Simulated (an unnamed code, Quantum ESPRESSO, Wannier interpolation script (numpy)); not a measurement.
**InPd: spin Hall conductivity from Wannier functions**

Aim: the intrinsic spin Hall conductivity of InPd and its change with filling.

Main program and level: unnamed code; PBE, plane waves, spinors with spin–orbit coupling; Wannier interpolation.

This is a report of a sequence of runs, with most program output left out.

### Step 1. Set-up

It takes space group Pm-3m (No. 221, cubic). Conventional cell: a = 3.272 Å, b = 3.272 Å, c = 3.272 Å, α = 90.00°, β = 90.00°, γ = 90.00°. Nearest to In lie 8 Pd at 2.83 Å. Nearest to Pd lie 8 In at 2.83 Å. Farther neighbours are not listed.

The cell is taken from the Materials Project. The cell comes from a database of computed structures and need not be a phase that has been made.

### Step 2. Self-consistent run

Without spin–orbit coupling the spin Hall conductivity of a non-magnetic crystal vanishes, so the run uses two-component states. It also sets the energy scale for the windows of the Wannier step. A path through the zone is solved too, as a test for the model.

input.yaml reads:

```yaml
crystal:
  lattice:
    - [3.27188478, 0.0, 0.0]
    - [0.0, 3.27188478, 0.0]
    - [0.0, 0.0, 3.27188478]
  atoms:
    - { symbol: In, position: [0.0, 0.0, 0.0] }
    - { symbol: Pd, position: [0.5, 0.5, 0.5] }
kpoints:
  mp_grid: { grid: [7, 7, 7] }
  band_path:
    path:
      - [0.0, 0.0, 0.0]
      - [0.0, 0.5, 0.0]
      - [0.5, 0.5, 0.0]
      - [0.0, 0.0, 0.0]
      - [0.5, 0.5, 0.5]
      - [0.0, 0.5, 0.0]
    npoints: 15
scf:
  occupations: { method: fermi_dirac, width: 0.05 }
  n_extra_bands: 15
  max_iter: 120
  lower_state_search: "off"
hamiltonian:
  xc: pbe
  pseudopotentials: { kind: nc_fr }
magnetization:
  noncollinear: true
  spin_orbit: true
basis:
  ecutwfc: 890.0
output:
  write_bands: true
  eigenvalues: true
checkpoint:
  write: ck
```

Command:

```sh
$ dft run input.yaml --threads 4 --pin off --max-ram 9216MiB --backend cpu --events-out ev --progress --plain --runs-dir out
```

Run time: 15 s. Hardware: 4 threads of Arm Neoverse V1, shared host; peak memory 0.78 GiB.

This step gave:

```yaml
fermi_energy: 17.20 eV
```

The run, held to time reversal, converged; its Fermi energy lies at 17.20 eV on this program's zero.

The cutoff lies under the one recommended for these potentials, to save time; total energies need not be converged at it.

### Step 3. The Wannier set

Hall sums need up to millions of k-points, far too many to solve directly. Wannier functions carry the Hamiltonian from a coarse mesh to any point. States in the frozen window are kept exactly on the mesh, and the wide outer window gives the s and p orbitals states to project on.

Trial orbitals: In 5s, In 5p, Pd 5s, Pd 5p and Pd 4d (26 spinor functions). The windows are counted from the Fermi energy of the run before: outer to 36.9 eV above it, frozen to 3.0 eV.

input.yaml, the sections that differ from step 2:

```yaml
kpoints:
  mp_grid: { grid: [7, 7, 7] }
checkpoint:
  read: ck
  post_process_only: true
output:
  wannier:
    kmesh: [4, 4, 4]
    projections:
      - { species: In, l: s, shell: 5 }
      - { species: In, l: p, shell: 5 }
      - { species: Pd, l: s, shell: 5 }
      - { species: Pd, l: p, shell: 5 }
      - { species: Pd, l: d, shell: 4 }
    seedname: w
    disentanglement: { window: [6.77, 54.09], frozen_window: [6.77, 20.2] }
# crystal, scf, hamiltonian, magnetization, basis: as in step 2
```

Run time: 29 s. Hardware: 4 threads; peak memory 0.88 GiB; 1.8 min of CPU time.

The run warns that some states missed the solver's threshold; the test on the path below shows whether that reached the model.

The run wrote the overlaps, projections and energies for the next step.

### Step 4. Sums over the zone

The spin Berry curvature peaks sharply where spin–orbit coupling splits states near the Fermi energy, so the sum is repeated on finer meshes, and a temperature smooths the occupation step.

A script picks the subspace from the projections, lowers the spread by a short descent, and takes spin and orbital operators from the orthonormalised projections. Pairs of states closer than 0.02 eV are damped in the spin and orbital sums (the key broadening serves the optics alone). Meshes are rounded to multiples of the Wannier mesh, and the results are averaged over the point group, which imposes its zeros and equalities. The tops of the windows are set anew from the energies on the Wannier mesh. 

berry.in reads:

```
seed = w
model = projections
fermi_energy = 17.19837
temperature = 300
threads = 4
electrons = 13
meshes = 32 32 32  64 64 64  96 96 96
reduce_mesh = true
outer_window = 6.77 53.75
frozen_window = 6.77 20.20
subspace_iterations = 15
spread_steps = 150
start = atomic
broadening = 0.1
bands_file = bands.tsv
path = 0 0 0  0 0.5 0  0.5 0.5 0  0 0 0  0.5 0.5 0.5  0 0.5 0
check_window = 1.5
```

Command:

```sh
$ python berry.py berry.in
```

It took 30 s on 4 threads; peak memory 0.28 GiB; 1.8 min of CPU time.

Counting electrons on the dense mesh moves the Fermi energy by -235 meV from the typed one; the mesh and smearing of the self-consistent run and the miss of the model all enter. All sums of the script use the moved value.

The model follows the run's bands within 1.5 eV of the Fermi energy to 45 meV r.m.s. and 165 meV at worst, inside the 50 and 400 meV that were set as limits.

Wannier model against the run's bands. Electronic bands along the path, in eV, zero at the Fermi level of the self-consistent run; # counts the bands kept:

```tsv
point	#7	#8	#11	#12	#13	#14	#15	#16
Γ	-2.58	-2.58	-2.31	-2.31	4.20	4.20	5.00	5.00
0.53 of the way	-3.19	-3.19	-2.50	-2.50	0.01	0.01	6.86	6.86
X	-3.61	-3.61	-2.54	-2.54	-1.32	-1.32	10.50	10.50
0.53 of the way	-3.25	-3.25	-2.71	-2.71	-1.36	-1.36	4.20	4.20
M	-2.85	-2.85	-2.50	-2.50	-1.92	-1.92	1.25	1.25
0.53 of the way	-3.42	-3.42	-2.67	-2.67	1.24	1.24	2.08	2.08
Γ	-2.58	-2.58	-2.31	-2.31	4.20	4.20	5.00	5.00
0.47 of the way	-3.38	-3.38	-2.97	-2.97	2.46	2.46	2.64	2.64
R	-1.89	-1.89	-0.28	-0.28	3.71	3.71	3.71	3.71
0.53 of the way	-3.30	-3.30	-1.73	-1.73	-1.01	-1.01	4.04	4.04
X	-3.61	-3.61	-2.54	-2.54	-1.32	-1.32	10.50	10.50
```

The same for DFT:

```tsv
point	#7	#8	#11	#12	#13	#14	#15	#16
Γ	-2.58	-2.58	-2.31	-2.31	3.53	3.53	4.28	4.28
X	-3.61	-3.61	-2.54	-2.54	-1.32	-1.32	9.00	9.00
M	-2.85	-2.85	-2.50	-2.50	-1.92	-1.92	1.25	1.25
Γ	-2.58	-2.58	-2.31	-2.31	3.53	3.53	4.28	4.28
R	-1.89	-1.89	-0.28	-0.28	3.33	3.33	3.69	3.69
X	-3.61	-3.61	-2.54	-2.54	-1.32	-1.32	9.00	9.00
```

On the meshes from coarse to fine the spin Hall component z:xy at 300 K reads 30, 29 and 36 (hbar/e) S/cm. The last step changes it by about 19 %, so the sum is not converged.

T = 300 K, mesh [96, 96, 96]. The spin Hall conductivity, z:xy = x:yz = y:zx by shift of the Fermi energy, zero at the neutral filling:

```tsv
shift of the Fermi energy (eV)	spin Hall conductivity, z:xy = x:yz = y:zx ((hbar/e) S/cm)
-1.50	308
-1.40	281
-1.30	259
-1.20	238
-1.10	219
-1.00	197
-0.90	175
-0.80	155
-0.65	129
-0.55	110
-0.45	93.9
-0.35	78.3
-0.25	62.3
-0.15	48.1
-0.05	39.2
0.00	35.9
0.05	35
0.15	33
0.25	38
0.35	45.3
0.45	49.6
0.55	65.9
0.65	85.9
0.80	126
0.90	132
1.00	147
1.10	212
1.20	287
1.30	305
1.40	265
1.50	212
```

### Step 5. A variant

This run tests a mistake that is easy to make.

berry.in reads:

```
seed = w
model = projections
fermi_energy = 17.19837
temperature = 300
threads = 4
meshes = 32 32 32  64 64 64
reduce_mesh = true
outer_window = 6.77 53.75
subspace_iterations = 15
spread_steps = 150
start = atomic
broadening = 0.1
use_projections = 1 3 5
frozen_window = 6.77 16.20
bands_file = bands.tsv
path = 0 0 0  0 0.5 0  0.5 0.5 0  0 0 0  0.5 0.5 0.5  0 0.5 0
check_window = 1.5
```

Command:

```sh
$ python berry.py berry.in
```

It took 8.9 s on 4 threads; peak memory 0.28 GiB; 22 s of CPU time.

The run finished. A setting was moved off its sound value on purpose, so it serves as a test and not as the result.

The fault put into the input: no p orbitals (use_projections = "1 3 5" and frozen_window = "6.77 16.20").

Side by side:

```tsv
quantity	this run	first run	difference
miss along the path near the Fermi energy, r.m.s. (eV)	1.3174	0.044542	1.27
miss along the path near the Fermi energy, largest (eV)	3.8676	0.16491	3.70
total spread (Å²)	34.917	37.078	-2.16
spin Hall conductivity ((hbar/e) S/cm)	38	36	2
```

The two runs differ clearly in the miss along the path near the Fermi energy, r.m.s.: 1.32 eV against 0.0445 eV.

Without p functions the model has too few functions for the states around the Fermi energy. The p orbitals have to be projected too.

### Step 6. Another try

input.yaml: that of step 3 with these lines changed.

```diff
@@ -36,2 +36,11 @@
     seedname: w
-    disentanglement: { window: [6.77, 54.09], frozen_window: [6.77, 20.2] }
+    disentanglement:
+      window: [6.77, 54.09]
+      frozen_window: [6.77, 53.09]
+      conv_tol: 1.0e-07
+      mix: 1.0
+    minimise: true
+    stability_check: false
+    conv_tol: 1.0e-05
+    max_iter: 1500
+    write_tb: true
```

Command:

```sh
$ dft run input.yaml --threads 4 --pin off --max-ram 9216MiB --backend cpu --events-out ev --progress --plain --runs-dir out
```

Elapsed: 29 s, on 4 threads; peak memory 0.88 GiB.

The run ended with an error.

The program's message: “Error: <dir> frozen window holds 58 > num_wann = 26 bands at ik = 0 (ik counts from 0, the k-points of the .win, .mmn and .eig files from 1)”

The fault put into the input: frozen window far too high.

Every frozen state needs a function of its own; a window this high holds far more states than there are functions. It has to end a few eV above the Fermi energy.

### Step 7. What came out

```yaml
spin_hall_conductivity_z_xy_spin_current_field_at_300_k: 36 (hbar/e) S/cm
wannier_functions: 26, miss along the path 45 meV r.m.s. near the Fermi energy
```

In words: The spin Hall conductivity z:xy is 36 (hbar/e) S/cm (in doubt, see below). In doubt: the spin Hall value (not converged in the mesh; on the coarsest mesh the averaging over the point group removed a part that isn't small against it). Only the intrinsic part is computed; wherever there are carriers, scattering adds side-jump and skew parts of either sign. The cell comes from a database of computed structures and need not be a phase that has been made.

[Logs and program files are shortened in this print: banners, set-up blocks, solver, clock and traceback lines can be left out without a mark of their own.]

[Logs are printed without paths, hosts, clocks, repeated set-up lines and the standing remarks that a program may print on its own settings, such as how far it seeks lower states.]

[Hosts, paths, dates, database ids (printed as entryN), source tags and the programs' standing remarks are cut or masked in the printed files.]

[Where a cell is said to come from a database of computed structures, the database is the Materials Project.]

[Lattice constants of own cells that a recipe calls measured were typed without a cited source.]

[This study's Quantum ESPRESSO runs used version 7.5.]
